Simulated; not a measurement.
Entries from a set of simulations; values are calculated unless marked as measured. Some values are withheld and marked by numbers in brackets.

## λ, α²F and ρ(T) of LuH2 (Fm-3m)

It takes space group Fm-3m (No. 225, cubic). The conventional cell has a = 4.958 Å, b = 4.958 Å, c = 4.958 Å, α = 90.00°, β = 90.00°, γ = 90.00°. Nearest to Lu lie 8 H at 2.15 Å. H has 4 Lu at 2.15 Å nearest. Farther neighbours are not listed.

```xyz
3
Lattice="0.0000 2.4792 2.4792 2.4792 0.0000 2.4792 2.4792 2.4792 0.0000" Properties=species:S:1:pos:R:3 pbc="T T T"
Lu    0.0000    0.0000    0.0000
H     1.2396    1.2396    1.2396
H     3.7188    3.7188    3.7188
```

```yaml
method: DFT PBEsol, scalar-relativistic, plane waves, PAW
program: unnamed code
settings_of_one_run: cutoff 420 eV, 9×9×9 k-mesh, Methfessel-Paxton occupations, smearing width 0.2 eV, 16×16×16 scattering mesh, 3×3×3 q-mesh
cost: 7 runs, 5.9 min in all on 4 threads of Arm Neoverse N1, shared host (the runs of this entry)
notes: The program’s warnings: eigensolver not converged. In the run quoted no mode is imaginary at the wavevectors of the 3×3×3 mesh; wavevectors off that mesh are interpolated. Only scattering by harmonic phonons counts; impurities, grain boundaries and thermal expansion are left out.
run: PBEsol, q 3×3×3, k 9×9×9, scattering 16×16×16
coupling_constant_lambda: [1]
log_mean_phonon_energy_omega_log: 24.8 meV
states_at_the_fermi_level: 0.288 states/eV/spin/cell
resistivity_at_300_k: 11.8 μΩ cm
drude_plasma_energy: 5.12 eV
resistivity_times_mean_free_path: 13.8 × 10⁻¹⁶ Ω m²
hall_coefficient_at_300_k: 2.0 × 10⁻¹¹ m³/C
change_between_its_two_finest_scattering_meshes: λ 2 %
time_of_that_run: 4.3 min
```

Fill in the bracketed values.

[1] coupling constant λ (LuH2 (Fm-3m)): 0.270. On the last rung that gave a resistivity at the base settings (q 3×3×3, k 9×9×9, scattering 16×16×16), LuH2 (Fm-3m) has λ = 0.27 and a phonon-limited resistivity of 11.8 μΩ cm at 300 K.

[Logs are printed without paths, hosts, clocks, repeated set-up lines and the standing remarks that a program may print on its own settings, such as how far it seeks lower states.]

[Hosts, paths, dates, database ids (printed as entryN), source tags and the programs' standing remarks are cut or masked in the printed files.]
